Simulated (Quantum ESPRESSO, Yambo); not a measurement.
# CsI (Pm-3m): Bethe-Salpeter spectra with Yambo, part 2 of 4

Wanted: excitons and ε₂ of CsI (Pm-3m), with cost.

Quantum ESPRESSO 7.5 and Yambo 5.3.0; PBE and many-body steps on it, plane waves. Known limits of the many-body steps: not at the basis limit; no spin-orbit coupling; bindings not settled in the k mesh.

So far. Step 4 (Screening and self-energy, 4×4×4 mesh, 157 bands …): The gap on the mesh goes from 3.89 eV to 5.65 eV, a correction of +1.76 eV. Step 5 (Empty states on the mesh, 4×4×4 mesh, 39 bands): On this mesh the gap is 3.887 eV.

### 7. Excitons

Light makes an electron and a hole together. The Bethe-Salpeter equation adds their screened attraction and their exchange, in a window of bands around the gap.

This step: Bethe-Salpeter equation on PBE with a scissors shift, plane waves, norm-conserving pseudopotentials.

Contents of bse3.in:

```
optics
bss
bse
em1s
dipoles
rim_cut
RandQpts= 1000000
RandGvec= 1 RL
Chimod= "HARTREE"
BSKmod= "SEX"
BSEmod= "resonant"
BSSmod= "d"
BSENGexx= 20 Ry
BSENGBlk= 4 Ry
% BSEQptR
 1 | 1 |
%
% BSEBands
 15 | 23 |
%
% BEnRange
 0 | 8 | eV
%
% BDmRange
 0.1 | 0.1 | eV
%
BEnSteps= 161
% BLongDir
 1 | 0 | 0 |
%
% BndsRnXs
 10 | 39 |
%
NGsBlkXs= 4 Ry
% LongDrXs
 1 | 1 | 1 |
%
% KfnQP_E
 1.777 | 1.0 | 1.0 |
%
WRbsWF
FFTGvecs= 34 Ry
```

Started as:

```bash
OMP_NUM_THREADS=1 mpirun -n 4 yambo -F bse3.in -J bse3 -C bse3 > bse3.log
```

Log:

```text
 Yambo, version 5.3.0

 [02] CORE Variables Setup
 =========================

  [... cell, symmetries and grids as in the set-up ...]

  [02.05] Energies & Occupations
  ==============================

  [X] === General ===
  [X] Electronic Temperature                        :  0.000000  0.000000 [eV K]
  [X] Bosonic    Temperature                        :  0.000000  0.000000 [eV K]
  [X] Finite Temperature mode                       : no
  [X] El. density                                   :  0.35700E+24 [cm-3]
  [X] Fermi Level                                   :  4.500338 [eV]

  [X] === Gaps and Widths ===
  [X] Conduction Band Min                           :  3.887360 [eV]
  [X] Valence Band Max                              :  0.000000 [eV]
  [X] Filled Bands                                  :  17
  [X] Empty Bands                                   :   18   39
  [X] Direct Gap                                    :  3.972814 [eV]
  [X] Direct Gap localized at k                     :  1
  [X] Indirect Gap                                  :  3.887360 [eV]
  [X] Indirect Gap between kpts                     :   6   1
  [X] Last valence band width                       :  1.295029 [eV]
  [X] 1st conduction band width                     :  3.311566 [eV]

 [03] Transferred momenta grid and indexing
 ==========================================

 [BZ sampling] Q-grid is User defined and/or read from the database

 IBZ Q-points                                      :  10
 BZ  Q-points                                      :   64

 K/Q-points units:
 rlu = crystal or reduced units; cc = cartesian coordinates; iku = interal k-units

 Q [ 1]         [rlu]:  0.000000  0.000000  0.000000
 Q [ 2]         [rlu]:  0.000000  0.000000  0.250000
 Q [ 3]         [rlu]:  0.000000  0.000000 -0.500000
 Q [ 4]         [rlu]:  0.000000  0.250000  0.250000
 Q [ 5]         [rlu]:  0.000000  0.250000 -0.500000
 Q [ 6]         [rlu]:  0.000000 -0.500000 -0.500000
 Q [ 7]         [rlu]:  0.250000  0.250000  0.250000
 Q [ 8]         [rlu]:  0.250000  0.250000 -0.500000
 Q [ 9]         [rlu]:  0.250000 -0.500000 -0.500000
 Q [10]         [rlu]: -0.500000 -0.500000 -0.500000

  [03.01] X + BSE indexes
  =======================

   [03.01.01] Sigma indexes
   ========================

 [04] Coloumb potential Random Integration (RIM)
 ===============================================

  [04.01] RIM initialization
  ==========================

  * Diagonal components only detected *

  8 x (sBL volume)        :  0.048244 [a.u.]
  sBZ random points       :  1000000
  Points outside the sBZ  :   7992674
  RL volume               :  0.385954 [a.u.]
  Integrated volume       :  0.386308 [a.u.]

  [04.02] RIM integrals
  =====================

  Gamma point sphere radius             :  0.066034 [a.u.]
  Points outside the sphere             :   799758
  [Int_sBZ(q=0) 1/q^2]*(Vol_sBZ)^(-1/3) =:  7.677921
                                 should be <:  7.795600

  Summary of Coulomb integrals for non-metallic bands |Q|[au] RIM/Bare

  Q [1] 0.100000E-4 0.984904 * Q [2] 0.182020 1.050352
  Q [4] 0.257415 1.048056 * Q [7] 0.315267 1.034451
  Q [3] 0.364040 1.019613 * Q [5] 0.407009 1.017752
  Q [8] 0.445856 1.015471 * Q [6] 0.514830 1.012155
  Q [9] 0.546059 1.010963 * Q [10] 0.630535 1.008585

 [WARNING] [BS] User bands 15-23 break level degeneracy

 [05] External/Internal QP corrections
 =====================================

 [QP_apply] Action to be applied: USER defined scissor

  [05.01]  QP corrections report
  ==============================

  [K+QP] === General ===
  [K+QP] Electronic Temperature                     :  0.000000  0.000000 [eV K]
  [K+QP] Bosonic    Temperature                     :  0.000000  0.000000 [eV K]
  [K+QP] Finite Temperature mode                    : no
  [K+QP] El. density                                :  0.35700E+24 [cm-3]
  [K+QP] Fermi Level                                :  0.000000 [eV]

  [K+QP] === Gaps and Widths ===
[...]
-0.08545   5.66436   5.98500   5.98500   9.57427   9.57427   9.57427  12.05017
   12.05017  13.21184  13.21184  13.21184  14.13069  14.13069  14.13069  15.60460
   15.60460  15.60460  15.62057  17.90362  17.90370  17.90389  18.94214
  Eqp @ K [ 2]
  -173.5732 -120.4304 -120.4303 -120.4303  -42.8225  -42.8225  -42.8146  -42.8133
  -42.80637 -20.36696 -10.67179  -7.15273  -7.04496  -7.04496  -0.93040  -0.15878
[...]
15.93228  17.37005  17.37005  17.53535  18.93328  18.93330  19.38362
  Eqp @ K [ 3]
[...]
16.36675  17.25376  17.61064  17.61065  18.28988  18.74068  18.74068
  Eqp @ K [ 4]
[...]
16.30201  16.50444  16.81127  17.54462  17.65757  19.04383  19.49748
  Eqp @ K [ 5]
[...]
16.48162  16.96093  17.40232  17.55267  17.64049  18.97954  19.33893
  Eqp @ K [ 6]
[...]
16.01085  16.34766  16.34766  16.69032  18.32696  18.34901  18.34907
  Eqp @ K [ 7]
[...]
16.55913  16.92731  16.92733  18.52441  18.52652  18.52653  19.26640
  Eqp @ K [ 8]
[...]
16.27038  16.43462  16.48027  17.29363  17.61542  18.00613  19.00954
  Eqp @ K [ 9]
[...]
15.39338  16.39915  16.40354  17.38367  17.38368  18.71118  18.71121
  -42.82266 -20.31150 -10.39500  -7.32728  -7.32728  -7.32728  -1.29503  -1.29503
   -1.29503   8.97593   8.97593   8.97593   9.64966   9.64966   9.64966  11.60952
   11.60952  12.53119  14.18443  15.22302  15.22303  15.22303  15.68503  15.68503
   16.12514  16.12514  16.12518  16.30598  16.30598  16.30598  19.01549

 [06] Dipoles
 ============

  [06.01] Setup: observables and procedures
  =========================================

  [WARNING] [x,Vnl] slows the Dipoles computation. To neglect it rename the ns.kb_pp file

  [WARNING] [r,Vnl^pseudo] included in position and velocity dipoles.

  [WARNING] In case H contains other non local terms, these are neglected

 [07] Static Dielectric Matrix
 =============================

 [WR./bse3//ndb.em1s]------------------------------------------------------------
  Brillouin Zone Q/K grids (IBZ/BZ)                :   10   64   10   64
  RL vectors                                       :  2205 [WF]
  Coulomb cutoff potential                         : none
  Electronic Temperature                           :  0.000000 [K]
  Bosonic    Temperature                           :  0.000000 [K]
  Static diel. fun.  energies                      : Perdew, Burke & Ernzerhof(X)+Perdew, Burke & Ernzerhof(C)
  wavefunctions                                    : Perdew, Burke & Ernzerhof(X)+Perdew, Burke & Ernzerhof(C)
  Global Gauge                                     : length
  X matrix size                                    :   93
  X band range                                     :   10   39
  X e/h energy range                               : -1.000000 -1.000000 [eV]
  X Time ordering                                  : T
  X Hxc Kernel                                     : HARTREE
  X Drude frequency                                :  0.000000  0.000000
  X poles                                          :  100.0000 [o/o]
  RL vectors in the sum                            :  2205
  [r,Vnl] included                                 : yes
  Field direction                                  :  0.577350E-5  0.577350E-5  0.577350E-5
  BZ energy Double Grid                            : no
  BZ energy DbGd points                            : 0
  BZ Q point size factor                           : -1.000000
  X Optical Averaged directions                    : none

 [08] Bethe Salpeter Equation driver
 ===================================

  [08.01] Bethe Salpeter Equation @q1
  ===================================

   [08.01.01] Transition pre-analysis @q1
   ======================================

   [08.01.02] Transition Groups build-up @q1
   =========================================

   [BSK] Transition groups (total):  20
   [BSK] Size (resonant):  1152
   [BSK]         (total):  1152
   [BSK] N. of matrices :  1

   [08.01.03] Loading Dipoles @q1
   ==============================

   [08.01.04] Independent Particles properties @q1
   ===============================================

   ==========================================================

   [BSE] Exchange components :  1021
   [BSE] Correlation components :    93   365

    [08.01.05.01] Screened interaction header I/O
    =============================================

    [08.01.05.02] Main kernel loop
    ==============================

    [08.01.05.03] Wave-Function Phases
    ==================================

    [BSE] WF phases found       :  33.88889 [o/o]

   [08.01.06] BSE solver(s) @q1
   ============================

   [08.01.07] Diago Solver @q1
   ===========================

 [11] Game Over & Game summary
```

Hardware: 4 MPI ranks of Arm Neoverse V1, shared host.

This step gave:

```yaml
transitions_in_the_window: 1152
direct_gap_of_the_transition_levels: 5.750 eV
lowest_state: 5.063 eV
first_strong_exciton_over_a_fiftieth_of_the_strongest_listed: 5.063 eV
binding_of_the_lowest_state_below_the_direct_gap: 0.6869 eV
coulomb_term_of_one_mesh_cell: 0.7250 eV
```

The binding is 0.95 times the screened Coulomb term of one mesh cell (0.73 eV), so it is not shown settled.

The lowest state lies at 5.063 eV, 0.687 eV under the direct gap.

Lines within 3 meV are set at the lowest of them, and the highest group, which the list may cut short, is left out. Lines of the exciton spectrum (strongest = 100):

```tsv
position (eV)	lines merged	strength, relative
5.063	3	80
5.345	3	41
5.361	3	0.0
5.372	3	0.0
5.791	3	100
5.822	3	0.0
5.834	3	0.0
```

The ε₂ has structure finer than the step of the table below, so its rows give means over 0.25 eV, whole bins alone (the curve runs from 0 to 8 eV). Peaks (eV: height): BSE 5.050: 6.36, 5.800: 10.0, 6.600: 4.14, 7.100: 5.58, 7.450: 5.34; no electron-hole interaction 7.400: 7.35.

Field along x; broadening 0.1 eV; transition window only. Limits: finite bands, cutoff and mesh; no spin-orbit coupling; exciton not shown settled in the k mesh. ε₂ against photon energy; means over each step:

```tsv
photon energy (eV)	BSE	no electron-hole interaction
0.25	0.0149	0.00994
0.50	0.0162	0.0106
0.75	0.0177	0.0114
1.00	0.0195	0.0123
1.25	0.0215	0.0133
1.50	0.0239	0.0144
1.75	0.0267	0.0156
2.00	0.0301	0.0170
2.25	0.0343	0.0187
2.50	0.0394	0.0206
2.75	0.0459	0.0228
3.00	0.0542	0.0254
3.25	0.0654	0.0285
3.50	0.0810	0.0323
3.75	0.104	0.0370
4.00	0.140	0.0430
4.25	0.205	0.0508
4.50	0.352	0.0615
4.75	0.896	0.0770
5.00	4.27	0.102
5.25	3.89	0.156
5.50	2.87	0.367
5.75	7.33	1.15
6.00	6.13	0.886
6.25	4.26	0.823
6.50	3.19	1.87
6.75	2.95	3.21
7.00	3.56	5.07
7.25	4.20	6.32
7.50	4.93	5.96
7.75	4.05	3.68
```

The program warns that the window of bands cuts a degenerate level, which breaks the symmetry of states and spectrum.

### 8. Triplet (no exchange term)

bse4.in, as its differences from bse3.in of step 7:

```diff
@@ -12,3 +12,3 @@
 BSSmod= "d"
-BSENGexx= 20 Ry
+BSENGexx= 1 RL
 BSENGBlk= 4 Ry
```

Started as:

```bash
OMP_NUM_THREADS=1 mpirun -n 4 yambo -F bse4.in -J bse4,bse3_W -C bse4 > bse4.log
```

Log:

```text
 Yambo, version 5.3.0

 [02] CORE Variables Setup
 =========================

  [... cell, symmetries and grids as in the set-up ...]

  [02.05] Energies & Occupations
  ==============================

  [X] === General ===
  [X] Electronic Temperature                        :  0.000000  0.000000 [eV K]
  [X] Bosonic    Temperature                        :  0.000000  0.000000 [eV K]
  [X] Finite Temperature mode                       : no
  [X] El. density                                   :  0.35700E+24 [cm-3]
  [X] Fermi Level                                   :  4.500338 [eV]

  [X] === Gaps and Widths ===
  [X] Conduction Band Min                           :  3.887360 [eV]
  [X] Valence Band Max                              :  0.000000 [eV]
  [X] Filled Bands                                  :  17
  [X] Empty Bands                                   :   18   39
  [X] Direct Gap                                    :  3.972814 [eV]
  [X] Direct Gap localized at k                     :  1
  [X] Indirect Gap                                  :  3.887360 [eV]
  [X] Indirect Gap between kpts                     :   6   1
  [X] Last valence band width                       :  1.295029 [eV]
  [X] 1st conduction band width                     :  3.311566 [eV]

 [03] Transferred momenta grid and indexing
 ==========================================

 IBZ Q-points                                      :  10
 BZ  Q-points                                      :   64

 K/Q-points units:
 rlu = crystal or reduced units; cc = cartesian coordinates; iku = interal k-units

 Q [ 1]         [rlu]:  0.000000  0.000000  0.000000
 Q [ 2]         [rlu]:  0.000000  0.000000  0.250000
 Q [ 3]         [rlu]:  0.000000  0.000000 -0.500000
[...]
[K+QP] Direct Gap localized at k                  :  1
  [K+QP] Indirect Gap                               :  5.664360 [eV]
  [K+QP] Indirect Gap between kpts                  :   6   1
  [K+QP] Last valence band width                    :  1.295029 [eV]
  [K+QP] 1st conduction band width                  :  3.311566 [eV]

  [coarse-grid] Minimum Bare Gap        [ev]:  3.887360
  [coarse-grid] Minimum Gap Correction  [ev]:  1.777000

  Eqp @ K [ 1]
  -173.5731 -120.4303 -120.4303 -120.4303  -42.8164  -42.8164  -42.8164  -42.8027
  -42.80275 -20.37926 -10.66662  -7.07644  -7.07644  -7.07644  -0.08545  -0.08545
   -0.08545   5.66436   5.98500   5.98500   9.57427   9.57427   9.57427  12.05017
[...]
15.60460  15.60460  15.62057  17.90362  17.90370  17.90389  18.94214
  Eqp @ K [ 2]
[...]
15.93228  17.37005  17.37005  17.53535  18.93328  18.93330  19.38362
  Eqp @ K [ 3]
[...]
16.36675  17.25376  17.61064  17.61065  18.28988  18.74068  18.74068
[...]
Eqp @ K [ 8]
[...]
Eqp @ K [ 9]
[...]
15.39338  16.39915  16.40354  17.38367  17.38368  18.71118  18.71121
[...]
-1.29503   8.97593   8.97593   8.97593   9.64966   9.64966   9.64966  11.60952
   11.60952  12.53119  14.18443  15.22302  15.22303  15.22303  15.68503  15.68503
   16.12514  16.12514  16.12518  16.30598  16.30598  16.30598  19.01549

 [06] Dipoles
 ============

  [06.01] Setup: observables and procedures
  =========================================

  [WARNING] [r,Vnl^pseudo] included in position and velocity dipoles.

  [WARNING] In case H contains other non local terms, these are neglected

 [07] Static Dielectric Matrix
 =============================

    [08.01.05.02] Main kernel loop
    ==============================

    [08.01.05.03] Wave-Function Phases
    ==================================

    [BSE] WF phases found       :  33.88889 [o/o]

   [08.01.06] BSE solver(s) @q1
   ============================

   [08.01.07] Diago Solver @q1
   ===========================

 [11] Game Over & Game summary
```

The lowest triplet lies at 5.012 eV; without spin-orbit coupling triplets are dark, so no spectrum is read.

The program warns that the window of bands cuts a degenerate level, which breaks the symmetry of states and spectrum.

### 9. Empty states on the mesh, 6×6×6 mesh, 39 bands

This step: Quantum ESPRESSO 7.5; DFT, PBE, plane waves, norm-conserving pseudopotentials.

Contents of pw.in:

```
&control
  calculation = 'nscf'
  prefix = 'x'
  outdir = 'o'
  pseudo_dir = 'pseudo'
/
&system
  ibrav = 0
  nat = 2
  ntyp = 2
  ecutwfc = 76.0
  nbnd = 39
  force_symmorphic = .true.
/
&electrons
  conv_thr = 1e-9
  electron_maxstep = 80
  diago_full_acc = .true.
  diago_thr_init = 5e-6
/
ATOMIC_SPECIES
  Cs 132.91 Cs.upf
  I 126.9 I.upf
CELL_PARAMETERS angstrom
  4.5667000000 0.0000000000 0.0000000000
  0.0000000000 4.5667000000 0.0000000000
  0.0000000000 0.0000000000 4.5667000000
ATOMIC_POSITIONS crystal
  Cs 0.0000000000 0.0000000000 0.0000000000
  I 0.5000000000 0.5000000000 0.5000000000
K_POINTS automatic
  6 6 6 0 0 0
```

Started as:

```bash
OMP_NUM_THREADS=1 mpirun -n 4 pw.x -nk 4 -in pw.in > pw.out
```

Log:

```text
[banner, memory and clock lines left out]
Program PWSCF v.7.5 starts

     Atomic positions and unit cell read from directory:
     o/x.save/

     Message from routine setup:
     using ibrav=0 with symmetry is DISCOURAGED, use correct ibrav instead

     G-vector sticks info

     bravais-lattice index     =            0
     lattice parameter (alat)  =       8.6298  a.u.
     unit-cell volume          =     642.6937 (a.u.)^3
     number of atoms/cell      =            2
     number of atomic types    =            2
     number of electrons       =        34.00
[...]
19.6264  19.6409  19.6409  19.7007  20.9443  20.9444  22.1664

          k = 0.0000 0.0000 0.3333 (  7140 PWs)   bands (ev):

  -169.0728-115.9301-115.9300-115.9300 -38.3164 -38.3164 -38.3136 -38.3122
[...]
4.3037   9.3255  10.1322  10.6066  11.9968  12.2267  12.2267  12.7235
    14.1331  14.1331  14.9230  15.8010  16.2848  17.7238  18.0878  18.0878
    19.1597  20.2468  20.2468  20.6762  21.6176  21.8417  21.8417

          k = 0.0000 0.0000-0.5000 (  7224 PWs)   bands (ev):

     [... further k-points ...]

     highest occupied, lowest unoccupied level (ev):     4.5003    8.3877

     XML data file, pseudopotentials, collected wavefunctions
```

The job ended after 13 s (4 MPI ranks; peak memory 0.34 GiB; 50 s of CPU time).

This step gave:

| Property | Result |
| --- | --- |
| gap | 3.887 eV |
| k of the valence top | 0, -0.5, -0.5 |
| k of the conduction bottom | 0, 0, 0 |
| least direct gap | 3.973 eV |
| k points computed | 20 |
| lowest point of the top converged band, above the valence top | 16.57 eV |

On this mesh the gap is 3.887 eV.

### 10. Conversion and set-up

This step: Yambo 5.3.0; conversion and set-up on PBE, plane waves, norm-conserving pseudopotentials.

Started as:

```bash
(cd o/x.save; p2y > p2y.log; mv SAVE ../..); yambo > setup.log
```

Log:

```text
 Yambo, version 5.3.0

 [02] CORE Variables Setup
 =========================

  [02.01] Unit cells
  ==================

  Cell kind             :  CUB
  Atoms in the cell     :  Cs  I
  number of Cs atoms    :  1
  number of I  atoms    :  1

  List of atomic masses
  Mass of Cs    :  132.9100
  Mass of I     :  126.9000

  List of atomic coordinates    : [cc]
  Cs1       :  0.000000  0.000000  0.000000  order 1
  I1       :  4.314906  4.314906  4.314906  order 2

  Alat factors          :  8.629812  8.629812  8.629812 [a.u.]
  Direct lattice volume :  642.6937 [a.u.]
[...]
K/Q-points units:
 rlu = crystal or reduced units; cc = cartesian coordinates; iku = interal k-units

 Q [ 1]         [rlu]:  0.000000  0.000000  0.000000
 Q [ 2]         [rlu]:  0.000000  0.000000  0.166667
 Q [ 3]         [rlu]:  0.000000  0.000000  0.333333
[...]
Q [ 8]         [rlu]:  0.000000  0.333333  0.333333
 Q [ 9]         [rlu]:  0.000000  0.333333 -0.500000
 Q [10]         [rlu]:  0.000000 -0.500000 -0.500000
     [... 8 further rows ...]
 Q [19]         [rlu]:  0.333333 -0.500000 -0.500000
 Q [20]         [rlu]: -0.500000 -0.500000 -0.500000

  [03.01] X indexes
  =================

   [03.01.01] Sigma indexes
   ========================

 [06] Game Over & Game summary
```

Hardware: 1 MPI rank.

[end of part 2 of 4]

[Paths, hosts, dates, memory and timing lines, banners, echoed tables and standing remarks are left out of the program output.]

[Logs are printed without paths, hosts, clocks, repeated set-up lines and the standing remarks that a program may print on its own settings, such as how far it seeks lower states.]

[Runs of the session that timed out or met a known fault of the program may be left out.]

[Hosts, paths, dates, database ids (printed as entryN), source tags and the programs' standing remarks are cut or masked in the printed files.]
